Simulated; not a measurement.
# MgO (Periclase): convergence and level of theory in optics, part 2 of 2

Aim: to see which settings the spectrum of MgO (Periclase) depends on, and what each costs. The cell comes from an older database entry, whose edges can differ from later determinations, mostly by under a per cent.

DFT, PBE, plane-wave PAW, default files, scalar-relativistic, independent-particle optical response without local fields.

So far, electronic dielectric constant ε∞, mean over x, y and z (by symmetry where fewer were run): step 2 (spectrum) 3.26.

The database entry behind the starting cell differs from later determinations by our own check (about 0.1 % long), so it need not match the best structure at ambient conditions.

In doubt: masses and optical values from hybrid runs of this build are listed as unsure, which bears on optical spectra.

## 6. Functional r2SCAN

r2SCAN is a meta-GGA; through the kinetic-energy density it tends to open gaps somewhat over a GGA.

This step: DFT, r2SCAN, plane-wave PAW, default files, scalar-relativistic, independent-particle optical response without local fields.

Contents of input.yaml:

```yaml
crystal:
  lattice:
    - [0.0, 2.1085, 2.1085]
    - [2.1085, 0.0, 2.1085]
    - [2.1085, 2.1085, 0.0]
  atoms:
    - { symbol: Mg, position: [0.0, 0.0, 0.0] }
    - { symbol: O, position: [0.5, 0.5, 0.5] }
kpoints:
  mp_grid: { grid: [9, 9, 9] }
scf:
  occupations: { method: fixed }
hamiltonian:
  xc: r2scan
  pseudopotentials: { kind: paw }
output:
  optics:
    e_range: [0, 20]
    de: 0.05
    sigma: 0.15
    nscf_kmesh: { grid: [10, 10, 10] }
    bands: { spectra_wanted_up_to: 20 }
```

Launch:

```bash
$ dft run input.yaml --threads 4 --pin off --max-ram 8192MiB --backend cpu --events-out ev --progress --plain --runs-dir out
```

Numbers of over 12 decimals in the logs are rounded to 6 here.

Output:

```text
[...]
Crystal: 2 atoms, lattice volume = 18.748 Å³
Basis set: ecut = 500 eV, 531 PW (Γ), exchange–correlation on 96×96×96 points (64 copies of the dense FFT grid, shifted against one another)
Bands: 12, of which v1, the nominal top of the filled ones, is band 8 counted from 1 (7 counted from 0)
[...]
k-points: 35 of 729
[...]
SCF 1 converged in 8 iterations: F = -2498.334247 eV  dr2 = 8.76e-13
[...]
SCF converged after 8 iterations
Free energy (F): -2498.334247 eV
[...]
Fermi energy:    7.675273 eV
[...]
(head of the table of spectra)
# eps_inf(xx yy zz) = 2.970518 2.970518 2.970518
# eps_inf_bands = all
# eps_inf_summed_bands(xx yy zz) = 2.908028 2.908028 2.908028
# eps_inf_completed(xx yy zz) = 2.970518 2.970518 2.970518
# k_sum = mesh_cells
# eps2_relative_error = 0.0005
# eps_inf_relative_error = 0.0041
# f_sum_n_eff(xx yy zz) = 7.687751 7.687751 7.687751 of n_electrons = 16.000000
# f_sum_n_eff_momentum_only(xx yy zz) = 5.656346 5.656346 5.656346
# n_bands = 20
# n_bands_set_by = photon_energy
# valid_up_to_ev = 34.429822
# evaluated_top_ev = 117.650000
# all_electron_strengths = true
# band_completion = completed
# lanczos_steps = 6
# wanted_up_to_ev = 20.000000
# change_inside_cells = 0.0004 (estimated)
```

It took 3.3 s on 4 threads of Intel Xeon Platinum 8488C (Sapphire Rapids), shared host; peak memory 0.6 GiB; 11 s of CPU time.

Read-outs, printed or worked out from the files:

```
electronic dielectric constant ε∞, mean over x, y and z (by symmetry where fewer were run) : 2.971
absorption onset, first axis (α over 10⁴ cm⁻¹, or the direct gap if that lies higher)      : 5.593 eV
main peak of Im epsilon, first axis                                                        : 11.99 eV
least direct gap on the mesh                                                               : 5.593 eV
spectra valid up to                                                                        : 34.43 eV
program's estimate of the k-sum error in Im epsilon                                        : 0.05 %
electrons in the f-sum                                                                     : 7.688
```

The runs together. Table of Im ε by photon energy; read off at these points:

```
photon energy (eV)  base run  functional r2SCAN
              4.00         0                  0
              4.50   0.00427                  0
              5.00     0.505                  0
              5.50     0.787             0.0344
              6.00     0.956              0.502
              6.50      1.10              0.713
              7.00      1.25              0.858
              7.50      1.45              0.987
              8.00      1.80               1.13
              8.50      3.14               1.32
              8.70      3.66               1.44
              9.00      3.42               1.69
              9.50      3.03               3.10
             10.00      2.78               3.06
             10.50      3.22               2.74
             11.00      5.90               2.54
             11.50      4.36               3.25
             12.00      3.25               5.38
             12.50      2.88               4.01
             13.00      2.87               3.04
             13.50      1.88               2.67
             14.00      2.67               2.69
             14.50      2.43               1.74
             15.00      3.63               1.96
             15.20      4.02               2.42
             15.50      3.42               2.42
             16.00      2.55               2.84
             16.50      2.69               3.53
             17.00      2.23               2.73
             17.50      2.25               2.73
             18.00      2.83               2.35
             18.50      1.39               2.07
             19.00     0.940               2.28
             19.50     0.680               1.92
             20.00     0.617               1.02
```

ε∞ goes from 3.26 to 2.97, the least direct gap goes from 4.71 to 5.59 eV, the onset goes from 4.71 to 5.59 eV and the main peak goes from 11.0 to 12.0 eV, at 1.3 times the base run's time.

## 7. Static response with local fields, r2SCAN

A static field by perturbation theory: the induced potential is included, and the Born charges come with it.

This step: DFT, r2SCAN, plane-wave PAW, default files, scalar-relativistic, static field response by perturbation theory with local fields.

input.yaml, the sections that differ from step 6:

```yaml
dielectric: {}
# crystal, kpoints, scf, hamiltonian: as in step 6
# output: removed
```

Output:

```text
[...]
Crystal: 2 atoms, lattice volume = 18.748 Å³
Basis set: ecut = 500 eV, 531 PW (Γ), exchange–correlation on 96×96×96 points (64 copies of the dense FFT grid, shifted against one another)
Bands: 12, of which v1, the nominal top of the filled ones, is band 8 counted from 1 (7 counted from 0)
[...]
k-points: 75 of 729 (irreducible under 8 space group operations, time reversal used)
[...]
SCF 1 converged in 8 iterations: F = -2498.334247 eV  dr2 = 7.60e-13
[...]
DFPT response loops at Γ: preconditioner auto → none (the input reference at scf.mixing.eps_inf says where Resta's filter doesn't serve); β = 0.50; Broyden in place of MSR1
SCF converged after 8 iterations
Free energy (F): -2498.334247 eV
[...]
Fermi energy:    7.675273 eV
[...]
ε∞ (high-frequency dielectric tensor):
[...]
```

Run time: 2.3 s. Hardware: 4 threads; peak memory 0.51 GiB.

Numbers from this step:

| Quantity | Value |
| --- | --- |
| electronic dielectric constant ε∞, mean over x, y and z (by symmetry where fewer were run) | 3.005 |

ε∞ with local fields:

```
3.00 0.00 0.00
0.00 3.00 0.00
0.00 0.00 3.00
```

Diagonal elements. Born, by row:

```
atom  Z*xx (e)  Z*yy (e)  Z*zz (e)
 Mg1     1.982     1.982     1.982
  O2    -1.982    -1.982    -1.982
```

The ε∞ with local fields is isotropic, 3.01.

## 8. Cost and result

Missteps, static runs and runs along another axis are left out of this table.

Times are for 4 threads of Intel Xeon Platinum 8488C (Sapphire Rapids), shared host. Results by setting:

```
no.                                                        run  electronic dielectric constant ε∞, mean over x, y and z (by symmetry where fewer were run)  least direct gap on the mesh (eV)     time  memory (GiB)
  1                                                   spectrum                                                                                       3.263                              4.709    2.6 s          0.54
  2  base functional on a coarse mesh, 9×9×9 (k not converged)                                                                                       3.200                              4.709      1 s          0.28
  3                             hybrid HSE06 (k not converged)                                                                                       2.751                              6.445  2.8 min          0.81
  4                                             functional LDA                                                                                       3.339                              4.623    2.4 s          0.55
  5                                          functional r2SCAN                                                                                       2.971                              5.593    3.3 s          0.60
```

## 9. Results

```yaml
electronic_dielectric_constant_eps_infinity_mean_over_x_y_and_z_by_symmetry_where_fewer_were_run_independent_particles: 3.26
absorption_onset_first_axis_alpha_over_1e4_cm_minus1_or_the_direct_gap_if_that_lies_higher: 4.71 eV
main_peak_of_im_epsilon_first_axis: 11.0 eV
electronic_dielectric_constant_eps_infinity_mean_over_x_y_and_z_by_symmetry_where_fewer_were_run_static_response_with_local_fields_r2scan: 3.01
```

In words: ε∞ moves most in “hybrid HSE06, against base functional on a coarse mesh, 9×9×9” (-14 %), “functional r2SCAN” (-9 %) and “functional LDA” (+2 %). Lines 0.15 eV wide carry a tail of absorption under the direct gap, past the threshold already at 4.67 eV. Across the runs of step 8 the electronic dielectric constant ε∞, mean over x, y and z (by symmetry where fewer were run) runs from 2.75 (hybrid HSE06 (k not converged)) to 3.34 (functional LDA), while the wall time spans a factor of 160. In the base spectrum excitons and phonon-assisted transitions are missing, and so are local fields; PBE gaps are as a rule too small, which pulls the onset down and ε∞ up. In the base run ε includes the program's bounded estimate of what the bands above those summed add.

[Logs are printed without paths, hosts, clocks, repeated set-up lines and the standing remarks that a program may print on its own settings, such as how far it seeks lower states.]

[Hosts, paths, dates, database ids (printed as entryN), source tags and the programs' standing remarks are cut or masked in the printed files.]
